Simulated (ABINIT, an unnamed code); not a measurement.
# Li2O (Fm-3m): G0W0 with ABINIT, start to end, part 2 of 3

Wanted: ground state, empty states, screening and self-energy for Li2O (Fm-3m).

ABINIT 10.8.3.22 (patched build); LDA and many-body steps on it, plane waves. Known limits of the many-body steps: not at the basis limit; coarse k mesh.

So far. Step 2 (Ground state): The gap is indirect, with the least direct gap 0.47 eV higher.

### 3. Bands along the symmetry lines

Level of this step: DFT, LDA, plane waves, norm-conserving pseudopotentials (ABINIT).

The cheap functional maps the bands first; the places of the edges decide which points the dearer methods must see.

File run.abi:

```
acell 3*1.0 Angstrom
rprim 
  -0.000000000000 2.305000000000 2.305000000000
  2.305000000000 0.000000000000 2.305000000000
  2.305000000000 2.305000000000 -0.000000000000
ntypat 2
znucl 3 8
natom 3
typat 1 1 2
xred 
  0.250000000000 0.250000000000 0.250000000000
  0.750000000000 0.750000000000 0.750000000000
  0.000000000000 0.000000000000 0.000000000000
pp_dirpath "pseudos"
pseudos "Li.upf, O.upf"
ecut 36
iscf -2
irdden 1
kptopt 0
nkpt 50
kpt 
  0.00000000 0.00000000 0.00000000
  0.06250000 0.00000000 0.06250000
  0.12500000 0.00000000 0.12500000
  0.18750000 0.00000000 0.18750000
  0.25000000 0.00000000 0.25000000
  0.31250000 0.00000000 0.31250000
  0.37500000 0.00000000 0.37500000
  0.43750000 0.00000000 0.43750000
  0.50000000 0.00000000 0.50000000
  0.51562500 0.03125000 0.51562500
  0.53125000 0.06250000 0.53125000
  0.54687500 0.09375000 0.54687500
  0.56250000 0.12500000 0.56250000
  0.57812500 0.15625000 0.57812500
  0.59375000 0.18750000 0.59375000
  0.60937500 0.21875000 0.60937500
  0.62500000 0.25000000 0.62500000
  0.37500000 0.37500000 0.75000000
  0.32812500 0.32812500 0.65625000
  0.28125000 0.28125000 0.56250000
  0.23437500 0.23437500 0.46875000
  0.18750000 0.18750000 0.37500000
  0.14062500 0.14062500 0.28125000
  0.09375000 0.09375000 0.18750000
  0.04687500 0.04687500 0.09375000
  0.00000000 0.00000000 0.00000000
  0.06250000 0.06250000 0.06250000
  0.12500000 0.12500000 0.12500000
  0.18750000 0.18750000 0.18750000
  0.25000000 0.25000000 0.25000000
  0.31250000 0.31250000 0.31250000
  0.37500000 0.37500000 0.37500000
  0.43750000 0.43750000 0.43750000
  0.50000000 0.50000000 0.50000000
  0.50000000 0.46875000 0.53125000
  0.50000000 0.43750000 0.56250000
  0.50000000 0.40625000 0.59375000
  0.50000000 0.37500000 0.62500000
  0.50000000 0.34375000 0.65625000
  0.50000000 0.31250000 0.68750000
  0.50000000 0.28125000 0.71875000
  0.50000000 0.25000000 0.75000000
  0.50000000 0.21875000 0.71875000
  0.50000000 0.18750000 0.68750000
  0.50000000 0.15625000 0.65625000
  0.50000000 0.12500000 0.62500000
  0.50000000 0.09375000 0.59375000
  0.50000000 0.06250000 0.56250000
  0.50000000 0.03125000 0.53125000
  0.50000000 0.00000000 0.50000000
istwfk *1
nband 13
nbdbuf 2
tolwfr 1e-08
nstep 40
prtwf 0
prtvol 0
indata_prefix "in"
outdata_prefix "out"
tmpdata_prefix "tmp"
```

Run with:

```sh
abinit run.abi > log
```

Numbers of over 12 decimals in the logs are rounded to 6 here.

Log:

```text
.Version 10.8.3.22 of ABINIT. v10.8.2 released Aug 2026.

 Symmetries : space group Fm -3 m (#225); Bravais cF (face-center cubic)
[... echo of the input left out ...]
== DATASET  1 ==================================================================
-   mpi_nproc: 1, omp_nthreads: -1 (-1 if OMP is not activated)

--- !DatasetInfo
iteration_state: {dtset: 1, }
dimensions: {natom: 3, nkpt: 50, mband: 13, nsppol: 1, nspinor: 1, nspden: 1, mpw: 1727, }
cutoff_energies: {ecut:  36.0, pawecutdg:  -1.0, }
electrons: {nelect:   1.20000000E+01, charge:   0.00000000E+00, occopt:   1.00000000E+00, tsmear:   1.00000000E-02, }

 Real(R)+Recip(G) space primitive vectors, cartesian coordinates (Bohr,Bohr^-1):
 R(1)=  0.0000000  4.3558187  4.3558187  G(1)= -0.1147890  0.1147890  0.1147890
 R(2)=  4.3558187  0.0000000  4.3558187  G(2)=  0.1147890 -0.1147890  0.1147890
 R(3)=  4.3558187  4.3558187  0.0000000  G(3)=  0.1147890  0.1147890 -0.1147890
 Unit cell volume ucvol=  1.6528726E+02 bohr^3
 Angles (23,13,12)=  6.00000000E+01  6.00000000E+01  6.00000000E+01 degrees

 getcut: wavevector=  0.0000  0.0000  0.0000  ngfft=  36  36  36
         ecut(hartree)=     36.000   => boxcut(ratio)=   2.16372

--- Pseudopotential description ------------------------------------------------
- Li Generated using ONCVPSP code by D. R. Hamann
-  3.00000   3.00000  180309                  znucl, zion, pspdat
12 -1012 1 -1 1944                            pspcod,pspxc,lmax,lloc,mmax
     nproj     2     2     0
  pspatm : epsatm=    2.61415252
         --- l  ekb(1:nproj) -->
             0   -4.854561   -1.448487
             1   -2.179236   -0.444438
 pspatm: atomic psp has been read  and splines computed

- O Generated using ONCVPSP code by D. R. Hamann
-  8.00000   6.00000  201201                  znucl, zion, pspdat
12 -1012 2 -1 926                             pspcod,pspxc,lmax,lloc,mmax
     nproj     2     2     1
  pspatm : epsatm=    6.27558587
         --- l  ekb(1:nproj) -->
             0    6.026028    0.816167
[...]
2   -1.033686
 pspatm: atomic psp has been read  and splines computed

--------------------------------------------------------------------------------

================================================================================
 prteigrs : about to open file out_EIG
 Non-SCF case, kpt    1 (  0.00000  0.00000  0.00000), residuals and eigenvalues=
  1.59E-09  6.11E-09  3.50E-09  1.27E-09  3.05E-09  6.98E-09  4.40E-09  5.55E-10
  1.19E-09  5.06E-09  2.50E-09  9.00E-09  2.28E-09
 -1.5168E+00 -1.5030E+00 -5.3255E-01  2.1147E-02  2.1147E-02  2.1147E-02
  2.1616E-01  4.4960E-01  4.4960E-01  4.4960E-01  7.1287E-01  7.1287E-01
  7.1287E-01
 Non-SCF case, kpt    2 (  0.06250  0.00000  0.06250), residuals and eigenvalues=
  1.40E-09  5.60E-09  3.92E-09  1.45E-09  1.50E-09  9.97E-09  4.67E-10  8.07E-10
  8.69E-09  2.63E-09  9.74E-09  3.84E-09  5.81E-08
[...]
5.71E-09  6.55E-10  1.86E-09  5.66E-09  5.36E-08
[...]
7.5010E-01
[...]
Non-SCF case, kpt   49 (  0.50000  0.03125  0.53125), residuals and eigenvalues=
[...]
8.6572E-01
 Non-SCF case, kpt   50 (  0.50000  0.00000  0.50000), residuals and eigenvalues=
[...]
-1.5114E+00 -1.5069E+00 -5.2318E-01 -3.7414E-02 -3.1476E-02 -3.1476E-02
  1.9903E-01  5.1050E-01  5.1050E-01  5.5866E-01  5.9773E-01  7.5309E-01
  8.7409E-01

--- !ResultsGS
iteration_state: {dtset: 1, }
comment   : Summary of ground state results
lattice_vectors:
- [ -0.0000000,   4.3558187,   4.3558187, ]
- [  4.3558187,   0.0000000,   4.3558187, ]
- [  4.3558187,   4.3558187,  -0.0000000, ]
lattice_lengths: [   6.16006,    6.16006,    6.16006, ]
lattice_angles: [ 60.000,  60.000,  60.000, ] # degrees, (23, 13, 12)
lattice_volume:   1.6528726E+02
convergence: {deltae:  0.000E+00, res2:  0.000E+00, residm:  9.969E-09, diffor:  0.000E+00, }
etotal    :  -3.08752226E+01
entropy   :   0.00000000E+00
fermie    :   2.11466889E-02
cartesian_stress_tensor: null
pressure_GPa: null
xred      :
- [  2.5000E-01,   2.5000E-01,   2.5000E-01, Li]
- [  7.5000E-01,   7.5000E-01,   7.5000E-01, Li]
- [  0.0000E+00,   0.0000E+00,   0.0000E+00,  O]
cartesian_forces: null
force_length_stats: {min: null, max: null, mean: null, }

 Integrated electronic density in atomic spheres:
 ------------------------------------------------
 Atom  Sphere_radius  Integrated_density
[...]
================================================================================

 ----iterations are completed or convergence reached----

 Mean square residual over all n,k,spin=   32.514E-10; max=  99.688E-10
 reduced coordinates (array xred) for    3 atoms
[...]
0.750000000000      0.750000000000      0.750000000000
       0.000000000000      0.000000000000      0.000000000000

 cartesian coordinates (angstrom) at end:
    1      1.152500     1.152500     1.152500
    2      3.457500     3.457500     3.457500
    3      0.000000     0.000000     0.000000
 length scales=  1.889726125908  1.889726125908  1.889726125908 bohr
              =  1.000000000000  1.000000000000  1.000000000000 angstroms
 prteigrs : about to open file out_EIG
 Eigenvalues (hartree) for nkpt=  50  k points:
 kpt#   1, nband= 13, wtk=  1.00000, kpt=  0.0000  0.0000  0.0000 (reduced coord)
[...]
kpt#   2, nband= 13, wtk=  1.00000, kpt=  0.0625  0.0000  0.0625 (reduced coord)
[...]
kpt#   3, nband= 13, wtk=  1.00000, kpt=  0.1250  0.0000  0.1250 (reduced coord)
[...]
kpt#  49, nband= 13, wtk=  1.00000, kpt=  0.5000  0.0313  0.5313 (reduced coord)
  -1.51131   -1.50691   -0.52316   -0.03734   -0.03220   -0.03152    0.20138    0.50651
   0.51098    0.55819    0.59903    0.75668    0.86572
 kpt#  50, nband= 13, wtk=  1.00000, kpt=  0.5000  0.0000  0.5000 (reduced coord)
  -1.51135   -1.50687   -0.52318   -0.03741   -0.03148   -0.03148    0.19903    0.51050
   0.51050    0.55866    0.59773    0.75309    0.87409

== END DATASET(S) ==============================================================
================================================================================

 -outvars: echo values of variables after computation  --------
            nband          13
             nkpt          50
          spgroup         225
 [... the other variables as echoed above ...]

 Calculation completed.
```

Numbers from this step:

* gap: 4.840 eV
* k of the valence top: 0, 0, 0
* k of the conduction bottom: 0.5, 0, 0.5
* least direct gap: 5.306 eV

The gap is 4.840 eV, as in the run before at this level.

Electronic bands along the path, in eV, zero at the top of the highest filled band; v1 is the highest filled band, c1 the lowest empty one:

```tsv
point	v4	v3	v2	v1	c1	c2	c3	c4
Γ	-15.07	0.00	0.00	0.00	5.31	11.66	11.66	11.66
halfway	-14.94	-1.06	-0.77	-0.77	6.04	12.32	12.32	13.36
X	-14.81	-1.59	-1.43	-1.43	4.84	13.32	13.32	14.63
halfway	-14.81	-1.66	-1.58	-1.35	5.32	12.70	13.24	14.52
U	-14.80	-2.07	-1.52	-1.13	6.43	11.46	13.09	14.21
jump to K	-14.80	-2.07	-1.52	-1.13	6.43	11.46	13.09	14.21
halfway	-14.93	-1.74	-0.81	-0.24	7.04	10.93	12.53	13.59
Γ	-15.07	0.00	0.00	0.00	5.31	11.66	11.66	11.66
halfway	-14.97	-1.57	-0.25	-0.25	6.67	11.54	12.16	12.16
L	-14.85	-2.81	-0.46	-0.46	9.12	9.76	11.84	11.84
halfway	-14.82	-2.50	-1.02	-0.84	7.84	10.14	12.87	13.26
W	-14.80	-1.89	-1.51	-1.51	7.07	10.25	13.97	13.97
halfway	-14.80	-1.67	-1.57	-1.45	5.75	11.92	13.51	14.43
X	-14.81	-1.59	-1.43	-1.43	4.84	13.32	13.32	14.63
```

The electronic bands as a text plot (rows in eV, shown from -8.0 to 10.8 only):

```
   10.4 |                  +++++               ++     +++++++
    9.7 |                                        +++++
    8.9 |                                       +++++
    8.1 |                   ++                 +     ++
    7.3 |                  +  +++            ++        +++++
    6.5 |                 +      ++        ++               +
    5.7 | ++++++++      ++         +++  +++                  ++
    5.0 |+        ++++++              ++                       ++
    4.2 |
    3.4 |
    2.6 |
    1.8 |
    1.0 |
    0.2 |**                      **********
   -0.5 |  *****           ***********   **************
   -1.3 |     ****************** **        **         ***********
   -2.1 |               *********            ***      *******
   -2.9 |                                       ******
   -3.7 |
   -4.5 |
   -5.3 |
   -6.0 |
   -6.8 |
   -7.6 |
         Γ           X  U|K            Γ         L        W     X
```

### 4. Empty states on the mesh, 4×4×4 mesh, 32 bands

The sums over transitions need many empty states on a uniform mesh; this step solves for them.

File run.abi:

```
acell 3*1.0 Angstrom
rprim 
  -0.000000000000 2.305000000000 2.305000000000
  2.305000000000 0.000000000000 2.305000000000
  2.305000000000 2.305000000000 -0.000000000000
ntypat 2
znucl 3 8
natom 3
typat 1 1 2
xred 
  0.250000000000 0.250000000000 0.250000000000
  0.750000000000 0.750000000000 0.750000000000
  0.000000000000 0.000000000000 0.000000000000
pp_dirpath "pseudos"
pseudos "Li.upf, O.upf"
ecut 36
ngkpt 4 4 4
nshiftk 1
shiftk 0 0 0
kptopt 1
chksymbreak 0
iscf -2
irdden 1
istwfk *1
nband 32
nbdbuf 4
tolwfr 1e-09
nstep 60
prtvol 0
indata_prefix "in"
outdata_prefix "out"
tmpdata_prefix "tmp"
```

Run with:

```sh
abinit run.abi > log
```

Log:

```text
.Version 10.8.3.22 of ABINIT. v10.8.2 released Aug 2026.

 Symmetries : space group Fm -3 m (#225); Bravais cF (face-center cubic)
[... echo of the input left out ...]
== DATASET  1 ==================================================================
-   mpi_nproc: 1, omp_nthreads: -1 (-1 if OMP is not activated)

--- !DatasetInfo
iteration_state: {dtset: 1, }
dimensions: {natom: 3, nkpt: 8, mband: 32, nsppol: 1, nspinor: 1, nspden: 1, mpw: 1724, }
cutoff_energies: {ecut:  36.0, pawecutdg:  -1.0, }
electrons: {nelect:   1.20000000E+01, charge:   0.00000000E+00, occopt:   1.00000000E+00, tsmear:   1.00000000E-02, }

 Real(R)+Recip(G) space primitive vectors, cartesian coordinates (Bohr,Bohr^-1):
 R(1)=  0.0000000  4.3558187  4.3558187  G(1)= -0.1147890  0.1147890  0.1147890
 R(2)=  4.3558187  0.0000000  4.3558187  G(2)=  0.1147890 -0.1147890  0.1147890
 R(3)=  4.3558187  4.3558187  0.0000000  G(3)=  0.1147890  0.1147890 -0.1147890
 Unit cell volume ucvol=  1.6528726E+02 bohr^3
 Angles (23,13,12)=  6.00000000E+01  6.00000000E+01  6.00000000E+01 degrees

 getcut: wavevector=  0.0000  0.0000  0.0000  ngfft=  36  36  36
         ecut(hartree)=     36.000   => boxcut(ratio)=   2.16372

--- Pseudopotential description ------------------------------------------------
- Li Generated using ONCVPSP code by D. R. Hamann
-  3.00000   3.00000  180309                  znucl, zion, pspdat
12 -1012 1 -1 1944                            pspcod,pspxc,lmax,lloc,mmax
     nproj     2     2     0
  pspatm : epsatm=    2.61415252
         --- l  ekb(1:nproj) -->
             0   -4.854561   -1.448487
             1   -2.179236   -0.444438
 pspatm: atomic psp has been read  and splines computed

- O Generated using ONCVPSP code by D. R. Hamann
-  8.00000   6.00000  201201                  znucl, zion, pspdat
12 -1012 2 -1 926                             pspcod,pspxc,lmax,lloc,mmax
     nproj     2     2     1
  pspatm : epsatm=    6.27558587
         --- l  ekb(1:nproj) -->
             0    6.026028    0.816167
[...]
2   -1.033686
 pspatm: atomic psp has been read  and splines computed

--------------------------------------------------------------------------------

================================================================================
 prteigrs : about to open file out_EIG
 Non-SCF case, kpt    1 (  0.00000  0.00000  0.00000), residuals and eigenvalues=
  4.54E-10  5.11E-10  4.34E-10  7.32E-11  1.70E-10  1.32E-10  2.38E-10  3.80E-11
  5.61E-11  2.82E-10  3.36E-11  1.42E-10  2.71E-10  9.37E-11  3.07E-10  1.43E-10
  3.00E-10  5.76E-10  5.41E-10  2.89E-10  5.77E-11  2.87E-10  4.13E-10  3.23E-10
[...]
-1.5168E+00 -1.5030E+00 -5.3255E-01  2.1147E-02  2.1147E-02  2.1147E-02
  2.1616E-01  4.4960E-01  4.4960E-01  4.4960E-01  7.1287E-01  7.1287E-01
  7.1287E-01  8.0282E-01  8.0282E-01  1.0361E+00  1.0361E+00  1.0361E+00
  1.0451E+00  1.2050E+00  1.7284E+00  1.7284E+00  1.7284E+00  1.8095E+00
  1.8095E+00  1.8613E+00  1.8613E+00  1.8613E+00  1.9356E+00  1.9356E+00
  1.9356E+00  2.1564E+00
 prteigrs : prtvol=0 or 1, do not print more k-points.

--- !ResultsGS
iteration_state: {dtset: 1, }
comment   : Summary of ground state results
lattice_vectors:
- [ -0.0000000,   4.3558187,   4.3558187, ]
- [  4.3558187,   0.0000000,   4.3558187, ]
- [  4.3558187,   4.3558187,  -0.0000000, ]
lattice_lengths: [   6.16006,    6.16006,    6.16006, ]
lattice_angles: [ 60.000,  60.000,  60.000, ] # degrees, (23, 13, 12)
lattice_volume:   1.6528726E+02
convergence: {deltae:  0.000E+00, res2:  0.000E+00, residm:  9.940E-10, diffor:  0.000E+00, }
etotal    :  -3.08752226E+01
entropy   :   0.00000000E+00
fermie    :   2.11466889E-02
cartesian_stress_tensor: null
pressure_GPa: null
xred      :
- [  2.5000E-01,   2.5000E-01,   2.5000E-01, Li]
- [  7.5000E-01,   7.5000E-01,   7.5000E-01, Li]
- [  0.0000E+00,   0.0000E+00,   0.0000E+00,  O]
cartesian_forces: null
force_length_stats: {min: null, max: null, mean: null, }

 Integrated electronic density in atomic spheres:
 ------------------------------------------------
 Atom  Sphere_radius  Integrated_density
[...]
================================================================================

 ----iterations are completed or convergence reached----

 Mean square residual over all n,k,spin=   31.043E-11; max=  99.398E-11
 reduced coordinates (array xred) for    3 atoms
[...]
0.750000000000      0.750000000000      0.750000000000
       0.000000000000      0.000000000000      0.000000000000

 cartesian coordinates (angstrom) at end:
    1      1.152500     1.152500     1.152500
    2      3.457500     3.457500     3.457500
    3      0.000000     0.000000     0.000000
 length scales=  1.889726125908  1.889726125908  1.889726125908 bohr
              =  1.000000000000  1.000000000000  1.000000000000 angstroms
 prteigrs : about to open file out_EIG
 Eigenvalues (hartree) for nkpt=   8  k points:
 kpt#   1, nband= 32, wtk=  0.01563, kpt=  0.0000  0.0000  0.0000 (reduced coord)
[...]
1.03605    1.03605    1.04509    1.20495    1.72840    1.72840    1.72840    1.80955
   1.80955    1.86131    1.86131    1.86131    1.93558    1.93558    1.93558    2.15639
 prteigrs : prtvol=0 or 1, do not print more k-points.

== END DATASET(S) ==============================================================
================================================================================

 -outvars: echo values of variables after computation  --------
            nband          32
             nkpt           8
          spgroup         225
 [... the other variables as echoed above ...]

 Calculation completed.
```

This step gave:

```yaml
gap: 4.840 eV
k_of_the_valence_top: 0, 0, 0
k_of_the_conduction_bottom: 0.5, 0.5, 0
least_direct_gap: 5.306 eV
k_points_computed: 8
lowest_point_of_the_top_converged_band_above_the_valence_top: 45.30 eV
```

On this mesh the gap is 4.840 eV.

### 5. Screening, 4×4×4 mesh, 28 bands, screening to 119.7 eV

The RPA dielectric matrix is built and inverted for each q.

This step: RPA screening on LDA, plane waves, norm-conserving pseudopotentials.

Changes to run.abi since step 4:

```diff
@@ -21,10 +21,11 @@
 chksymbreak 0
-iscf -2
-irdden 1
 istwfk *1
-nband 32
-nbdbuf 4
-tolwfr 1e-09
-nstep 60
-prtvol 0
+occopt 1
+irdwfk 1
+optdriver 3
+nband 28
+ecuteps 4.4
+inclvkb 2
+awtr 1
+symchi 1
 indata_prefix "in"
```

Run with:

```sh
abinit run.abi > log
```

Log:

```text
.Version 10.8.3.22 of ABINIT. v10.8.2 released Aug 2026.

 Symmetries : space group Fm -3 m (#225); Bravais cF (face-center cubic)
[... echo of the input left out ...]
== DATASET  1 ==================================================================
-   mpi_nproc: 1, omp_nthreads: -1 (-1 if OMP is not activated)

--- !DatasetInfo
iteration_state: {dtset: 1, }
dimensions: {natom: 3, nkpt: 8, mband: 28, nsppol: 1, nspinor: 1, nspden: 1, mpw: 1724, }
cutoff_energies: {ecut:  36.0, pawecutdg:  -1.0, }
electrons: {nelect:   1.20000000E+01, charge:   0.00000000E+00, occopt:   1.00000000E+00, tsmear:   1.00000000E-02, }

 SCREENING: Calculation of the susceptibility and dielectric matrices

 Based on a program developped by R.W. Godby, V. Olevano, G. Onida, and L. Reining.
 Incorporated in ABINIT by V. Olevano, G.-M. Rignanese, and M. Torrent.
.Using double precision arithmetic ; gwpc =  8

[... cell and pseudopotentials left out ...]
--------------------------------------------------------------------------------

 ==== K-mesh for the wavefunctions ====
 Number of points in the irreducible wedge :     8
[... list of points left out ...]
 Together with 48 symmetry operations and time-reversal symmetry
 yields    64 points in the full Brillouin Zone.

 ==== Q-mesh for the screening function ====
 Number of points in the irreducible wedge :     8
[... list of points left out ...]
 Together with 48 symmetry operations and time-reversal symmetry
 yields    64 points in the full Brillouin Zone.

 setmesh: FFT mesh size selected  =    24x   24x   24
          total number of points  =        13824

 vcoul_init : cutoff-mode = AUXILIARY_FUNCTION
 q-points for optical limit:   1
     1)      0.000010    0.000020    0.000030

- screening: taking advantage of time-reversal symmetry
- Maximum band index for partially occupied states nbvw = 6
- Remaining bands to be divided among processors   nbcw = 22
- Number of bands treated by each node ~22

 Number of electrons calculated from density =   12.0000; Expected =   12.0000
 average of density, n =  0.072601
 r_s =    1.4870
 omega_plasma =   25.9912 [eV]

 calculating chi0 at frequencies [eV] :
  1    0.000000E+00    0.000000E+00
  2    0.000000E+00    2.599121E+01

--------------------------------------------------------------------------------
  q-point number  1        q = ( 0.000000, 0.000000, 0.000000) [r.l.u.]
--------------------------------------------------------------------------------
[... chi0 elements left out ...]
 For q-point:  0.000010 0.000020 0.000030
  dielectric constant =   2.8333
  dielectric constant without local fields =   3.0720

  Average fulfillment of the sum rule on Im[epsilon] for q-point    1 :     38.57  [%]
[... wings left out ...]
  q-point number  2        q = ( 0.250000, 0.000000, 0.000000) [r.l.u.]
--------------------------------------------------------------------------------
[... chi0 elements left out ...]
  Average fulfillment of the sum rule on Im[epsilon] for q-point    2 :     60.31  [%]

 [... 6 further q-points ...]
```

This step gave:

* ε∞ with local fields, on this mesh, along the program's q direction: 2.833
* the same without local fields: 3.072
* plasma frequency: 25.99 eV
* plane waves in the screening matrix: 65

Local fields lower ε∞ by 8 %. On a Γ-centred mesh this coarse the value itself is usually too large, while a short band sum pulls it down.

(Continued in part 3 of 3.)

[Paths, hosts, dates, memory and timing lines, banners, echoed tables and standing remarks are left out of the program output.]

[Logs are printed without paths, hosts, clocks, repeated set-up lines and the standing remarks that a program may print on its own settings, such as how far it seeks lower states.]

[Runs of the session that timed out or met a known fault of the program may be left out.]

[Hosts, paths, dates, database ids (printed as entryN), source tags and the programs' standing remarks are cut or masked in the printed files.]

[G0W0 gaps are taken among the corrected bands and points alone; a level outside them can change the order at an edge.]

[Where the unnamed code stands beside ABINIT at settings called matched, ABINIT's density can come from a denser mesh and the files from another edition; pairs whose starting gaps differed by over 0.03 eV were left out, so agreement reads better than it is.]
